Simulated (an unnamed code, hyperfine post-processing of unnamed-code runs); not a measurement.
# LiMnP2O7: working out a paramagnetic 31P shift

A spin-polarised calculation (DFT, PBEsol+U, plane-wave PAW, default files (PAW set soft_2), collinear spin, scalar-relativistic; the unnamed code) with all Mn moments parallel (S = 2 each) puts a spin density ρ↑ − ρ↓ of 0.2677 e/Å³, counted along the moments, at one P nucleus (3 Mn through links of 128° (2) and 152° (1)). Take g = 2, spin-only moments and Θ = 0 K (a pure Curie law); γ/2π of 31P is 17.2515 MHz/T.

**Task.** Find the contact field, the hyperfine constant and the contact shift at 340 K and 400 K, supposing that the crystal is a paramagnet with these local moments at both.

1. A spin density ρ_s carries a moment density μB ρ_s, and the contact field is B_c = (2μ₀/3) μB ρ_s. For 1 e/Å³ that is 7.769 T, so B_c = 2.08 T.

2. With H = A S·I summed over the ions, A = γB_c/(2πS) = 17.2515 × 2.08 / 2 = 17.9 MHz.

3. In a field B0 the paramagnet reaches only a fraction of saturation, M/M_sat = g μB (S + 1) B0 / [3 k_B (T − Θ)]. At 340 K this is 3.9513e-03 per tesla, or 3.71 % at 9.4 T.

4. The shift is that fraction of B_c over B0, so B0 drops out: δ = 2.08 × 3.9513e-03 × 10⁶ = 8220 ppm at 340 K.

5. At 400 K it scales by (340 − Θ)/(400 − Θ) = 0.850, to 6990 ppm.

6. The sign says that the spin at the nucleus is parallel to the Mn moments, as where half-filled orbitals delocalise onto the site. Over this level and the 2 others of the session's ladder with the same moment and an open gap (any hybrids aside), the field runs from 2.08 to 2.57 T. Spin flips in this cell gave a rough Θ of 38 K, not relied on, which would scale the first shift by 1.12. Orbital and pseudocontact parts are not included.

Cost of the run (unnamed code, SCF and fields at the nuclei, PBEsol+U, spin-polarised, LiMnP2O7, 22 atoms, k-mesh 3×5×5, cutoff 420 eV): 1.8 min of wall time on 4 threads of Arm Neoverse V1, shared host.

[Hosts, paths, dates, database ids (printed as entryN), source tags and the programs' standing remarks are cut or masked in the printed files.]
